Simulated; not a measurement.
# Angle-resolved view of monolayer HfBrN, part 2 of 3

Aim: the bands that angle-resolved photoemission would see on monolayer HfBrN, and the vacuum level.

DFT, PBEsol, plane-wave PAW, default files, scalar-relativistic (the session's first sound run).

So far, gap on the k-mesh (eV): step 2 (relaxation) 2.05.

## Step 3: Layer-resolved bands, DOS and potential (continued)

Shapes are the site's partial DOS without matrix elements, which overweights lines from ligand s bands. Table of intensity by emission energy less the core level's binding energy, zero at the valence-band maximum; read off at these points; 7 of 10 lines; values in % of the unpolarised maximum:

```
emission energy less the core level's binding energy (eV)  Br K-beta valence  Br K-beta valence, E along x  Br K-beta valence, E along y  Br K-beta valence, E along z  Br L3-N1  Hf L-beta5    N K
                                                    -16.0               1.60                          1.59                          1.59                          1.61      23.3        16.5  0.139
                                                    -15.0               1.94                          1.93                          1.93                          1.96      63.3        22.0  0.298
                                                    -14.0               2.31                          2.29                          2.29                          2.36      96.8        27.7  0.578
                                                    -13.0               2.67                          2.64                          2.64                          2.74      43.7        31.0  0.725
                                                    -12.0               3.16                          3.12                          3.12                          3.24      17.3        30.3  0.535
                                                    -11.0               3.89                          3.84                          3.84                          3.99      8.88        27.9   2.30
                                                    -10.0               4.93                          4.86                          4.86                          5.06      5.23        26.6  0.634
                                                     -9.0               6.56                          6.46                          6.46                          6.75      3.44        27.9  0.554
                                                     -8.0               9.28                          9.13                          9.13                          9.58      2.51        32.9  0.780
                                                     -7.0               14.2                          14.0                          14.0                          14.8      2.05        42.8   1.40
                                                     -6.0               24.2                          23.6                          23.6                          25.3      2.12        58.7   4.54
                                                     -5.0               43.4                          41.9                          41.9                          46.3      3.42        78.9   34.0
                                                     -4.0               71.3                          69.5                          69.5                          74.9      4.25        95.7   87.6
                                                     -3.0               91.5                          89.9                          89.9                          94.6      3.71        99.4   69.6
                                                     -2.2               99.5                          98.4                          98.4                           102      2.54        92.4   52.5
                                                     -2.0              100.0                          99.5                          99.5                           101      2.30        89.6   62.7
                                                     -1.8               99.3                          99.6                          99.6                          98.5      2.08        86.6   73.3
                                                     -1.0               83.0                          87.3                          87.3                          74.4      1.28        72.3   78.0
                                                      0.0               48.7                          52.0                          52.0                          42.1     0.840        53.2   22.8
                                                      1.0               25.5                          26.9                          26.9                          22.7     0.565        37.3   1.64
```

Sums over each group's atoms; left-over states aren't shared out by site. Site centres, by row:

```
       group  element  shell  occupied states  centre of occupied part (eV)  centre up to the window's top (eV)
     layer 1       Br     4s            1.849                        -13.72                               -13.3
     layer 1       Br     4p            5.273                        -2.451                              -2.062
     layer 2       Hf     6s           0.5272                        -8.964                                -5.9
     layer 2       Hf     5d            2.574                        -5.009                              0.2359
     layer 2       Hf     4f            13.99                        -10.95                              -10.95
     layer 2        N     2s            1.427                        -12.42                              -11.66
     layer 2        N     2p             4.11                         -2.68                              -2.131
     layer 3        N     2s            1.427                        -12.42                              -11.66
     layer 3        N     2p             4.11                         -2.68                              -2.131
     layer 3       Hf     6s           0.5272                        -8.964                                -5.9
     layer 3       Hf     5d            2.574                        -5.009                              0.2359
     layer 3       Hf     4f            13.99                        -10.95                              -10.95
other layers       Br     4s            1.849                        -13.72                               -13.3
other layers       Br     4p            5.273                        -2.451                              -2.062
```

Window up to 5.3 eV. Shell moments, by row:

```
element  shell  occupied states an atom  centre of occupied part (eV)  rms width of occupied part (eV)  centre up to the window's top (eV)  rms width up to the window's top (eV)
     Br     4s                    1.849                        -13.72                            2.198                               -13.3                                  3.492
     Br     4p                    5.273                        -2.451                            1.348                              -2.062                                  2.066
     Hf     6s                   0.5272                        -8.964                            5.131                                -5.9                                  7.196
     Hf    6p*                   0.2408                        -5.499                            4.756                              0.2402                                  5.865
     Hf     5d                    2.574                        -5.009                            4.089                              0.2359                                   5.28
     Hf     4f                    13.99                        -10.95                           0.4405                              -10.95                                 0.4741
      N     2s                    1.427                        -12.42                            2.078                              -11.66                                  4.034
      N     2p                     4.11                         -2.68                            1.748                              -2.131                                  2.492
```

Shapes are the site's partial DOS without matrix elements, which overweights lines from ligand s bands. Emission peaks, by row:

```
                        line  energy (eV)  height (%)
           Br K-beta valence       -2.005         100
Br K-beta valence, E along x       -1.855       99.74
Br K-beta valence, E along y       -1.855       99.74
Br K-beta valence, E along z       -2.205       101.7
                    Br L3-N1       -14.21         100
                  Hf L-beta5       -3.255         100
                         N K       -3.755         100
                         N K       -1.555       79.86
                         N K      -0.6553       92.41
              N K, E along x       -3.405       98.68
              N K, E along x       -1.505       80.17
              N K, E along x      -0.7053       77.11
              N K, E along y       -3.405       98.68
              N K, E along y       -1.505       80.17
              N K, E along y      -0.7053       77.11
              N K, E along z       -3.805       108.6
              N K, E along z       -3.055       65.15
              N K, E along z       -1.555       79.74
              N K, E along z      -0.6053       123.5
```

The spectra weight each projected shell by its atomic cross section (Dirac–Hartree–Slater) and angular factor, for linear light with the analyser at 54.7° from the polarisation. Broadening, on top of any smearing of the DOS itself: a Gaussian of 0.45 eV and a Lorentzian of 0.1 eV plus 0.05 times the binding energy (full widths), Fermi edge at 77 K. Each atom is damped by exp[−depth/(λ cos θ)], θ = 0° from the normal, λ from the universal curve. Curves are cut 10 eV under the photon energy, above any shell that the free atom's threshold puts out of reach, or at the lower edge of the window: 9.9 eV at 21.2 eV, 16.9 eV at 150 eV, 16.9 eV at 1486.7 eV, 16.9 eV at 5414.7 eV and 16.9 eV at 8047.8 eV. A star in tables and legends marks shells that hold the states left over by the projection (0.3 % of the filled ones), a stand-in for orbitals that the files don't project on. Dipole terms alone, which is rough above 3 keV; no background, satellites or final-state effects.

How the area divides among the shells (%):

```
shell  21.2 eV  150 eV  1486.7 eV  5414.7 eV  8047.8 eV
Br 4s      0.0     1.2        2.1       13.0       21.7
Br 4p     44.4     2.0        4.1       12.6       15.7
Hf 6s      0.0     0.0        0.1        0.8        1.6
Hf 5d     23.5     0.2        2.3        7.9        9.5
Hf 4f      0.0    91.5       90.6       64.0       49.6
 N 2s      0.0     2.2        0.7        1.4        1.7
 N 2p     32.0     2.9        0.1        0.1        0.0
```

Cross sections used, in Mb an electron:

```
shell  21.2 eV  150 eV  1486.7 eV  5414.7 eV  8047.8 eV
Br 4s        -   0.046     0.0013     9.5e-5     3.9e-5
Br 4p      3.2   0.026     8.7e-4     3.2e-5     9.9e-6
Hf 6s    0.019  0.0051     2.0e-4     2.1e-5     1.0e-5
Hf 5d      4.4  0.0071     1.0e-3     4.1e-5     1.2e-5
Hf 4f        -    0.50     0.0073     6.2e-5     1.2e-5
 N 2s        -    0.12     5.8e-4     1.4e-5     4.1e-6
 N 2p      3.1   0.053     2.8e-5     1.8e-7     3.6e-8
```

Regions along c: top from 12.4 to 18.0 Å, middle from 9.2 to 12.4 Å.

States with weight above 0.08 nearest the zero at K of the zone, within the window kept, -5.5 to 5.8 eV (levels that the program groups as degenerate share a row):

```
E (eV)  weight, total  weight, top  weight, middle
 -4.52           2.00         0.55            0.89
 -3.94           1.00         0.04            0.92
 -3.46           2.00         0.88            0.24
 -2.83           1.00         0.43            0.14
 -2.81           1.00         0.43            0.13
 -2.38           2.00         0.41            1.18
 -1.42           2.00         0.40            1.18
 -0.34           1.00         0.04            0.91
  1.97           1.00         0.09            0.80
  3.27           1.00         0.13            0.72
```

States with weight above 0.08 nearest the zero at Γ of the zone, within the window kept, -5.5 to 5.8 eV (levels that the program groups as degenerate share a row):

```
E (eV)  weight, total  weight, top  weight, middle
 -4.05           1.00         0.22            0.55
 -4.02           2.00         0.15            1.68
 -3.56           1.00         0.39            0.23
 -3.39           2.00         0.16            1.67
 -2.27           1.00         0.34            0.32
 -0.64           2.00         0.90            0.19
 -0.53           2.00         0.92            0.17
 -0.09           1.00         0.19            0.61
  3.20           2.00         0.41            1.16
  3.40           1.00         0.14            0.70
```

States with weight above 0.08 nearest the zero at M of the zone, within the window kept, -5.5 to 5.8 eV (levels that the program groups as degenerate share a row):

```
E (eV)  weight, total  weight, top  weight, middle
 -3.65           1.00         0.26            0.47
 -3.12           1.00         0.06            0.88
 -2.77           1.00         0.17            0.66
 -2.60           1.00         0.41            0.17
 -1.76           1.00         0.47            0.06
 -1.67           1.00         0.46            0.09
 -1.36           1.00         0.23            0.54
 -0.88           1.00         0.04            0.91
 -0.74           1.00         0.15            0.69
  3.14           1.00         0.10            0.79
```

The largest force component on a free atom is 0.080 eV/Å. The relaxation held a dispersion term that this run leaves out, so the two needn't agree; the term doesn't enter the levels.

## Step 4: With spin–orbit coupling

This step: DFT, PBEsol, plane-wave PAW, default files, with spin-orbit coupling.

Spin–orbit coupling splits and shifts levels of heavy atoms, so the bands are solved again with spinors.

input.yaml

```yaml
crystal:
  lattice:
    - [3.6045100888, -3.0e-10, 0.0]
    - [-1.8022550442, 3.1215973053, 0.0]
    - [0.0, 0.0, 21.5225651955]
  atoms:
    - { symbol: Br, position: [0.3333333333, 0.6666666667, 0.6498322097] }
    - { symbol: Hf, position: [0.0, 0.0, 0.5593379251] }
    - { symbol: "N", position: [0.6666666667, 0.3333333333, 0.5399510649] }
    - { symbol: "N", position: [0.0, 0.0, 0.4600489351] }
    - { symbol: Hf, position: [0.6666666667, 0.3333333333, 0.4406620749] }
    - { symbol: Br, position: [0.3333333333, 0.6666666667, 0.3501677903] }
kpoints:
  mp_grid: { grid: [12, 12, 1] }
  band_path:
    path:
      - [0.3333333333333, 0.3333333333333, 0.0]
      - [0.0, 0.0, 0.0]
      - [0.5, 0.0, 0.0]
      - [0.3333333333333, 0.3333333333333, 0.0]
    npoints: 20
scf:
  occupations: { method: fermi_dirac, width: 0.02 }
  n_extra_bands: 16
hamiltonian:
  xc: pbesol
  pseudopotentials: { kind: paw_fr }
output:
  forces: true
  write_potential: true
  volumetric_format: []
  fatbands: true
magnetization:
  noncollinear: true
  spin_orbit: true
```

Run with:

```bash
$ dft run input.yaml --threads 4 --pin off --max-ram 12288MiB --backend cpu --events-out ev --progress --plain --runs-dir out
```

Wall time 91 s (4 threads of AMD EPYC 9R14 (Zen 4), shared host); peak memory 2.3 GiB; 6 min of CPU time.

Numbers from this step:

* free energy: -37473.5085 eV
* Fermi energy: 2.407 eV
* gap on the k-mesh: 1.931 eV
* gap on the path: 1.930 eV
* least direct gap on the path: 2.288 eV
* valence top on path: 5.00e-4 eV
* ionisation potential, upper face: 6.188 eV
* upper vacuum level less the lowest empty level (Kohn–Sham affinity): 4.258 eV
* ionisation potential, lower face: 6.188 eV

Electronic bands along the path, in eV, zero at the valence-band maximum; v1 is the highest filled band, c1 the lowest empty one:

```
  point     v4     v3     v2     v1    c1    c2
      K  -1.38  -1.38  -0.36  -0.36  1.93  1.93
halfway  -1.22  -1.22  -0.45  -0.45  3.32  3.32
      Γ  -0.36  -0.36  -0.09  -0.09  3.10  3.10
halfway  -0.96  -0.96  -0.41  -0.41  3.51  3.51
      M  -0.92  -0.92  -0.74  -0.74  3.12  3.12
halfway  -0.93  -0.93  -0.58  -0.58  2.36  2.36
      K  -1.38  -1.38  -0.36  -0.36  1.93  1.93
```

Side by side:

```
                                                                quantity  this run  base run  difference
                                   ionisation potential, upper face (eV)    6.1881    6.2211     -0.0330
upper vacuum level less the lowest empty level (Kohn–Sham affinity) (eV)    4.2575    4.2548     0.00270
                                                  gap on the k-mesh (eV)    1.9306    1.9663     -0.0357
```

The two runs differ clearly in the gap on the k-mesh: 1.93 eV against 1.97 eV.

(Continued in part 3 of 3.)

[Logs are printed without paths, hosts, clocks, repeated set-up lines and the standing remarks that a program may print on its own settings, such as how far it seeks lower states.]

[Hosts, paths, dates, database ids (printed as entryN), source tags and the programs' standing remarks are cut or masked in the printed files.]

[Maps of the electrostatic potential energy from the program leave out the sawtooth potential of an applied field or a dipole correction, so their vacuum need not be flat; work functions include it.]
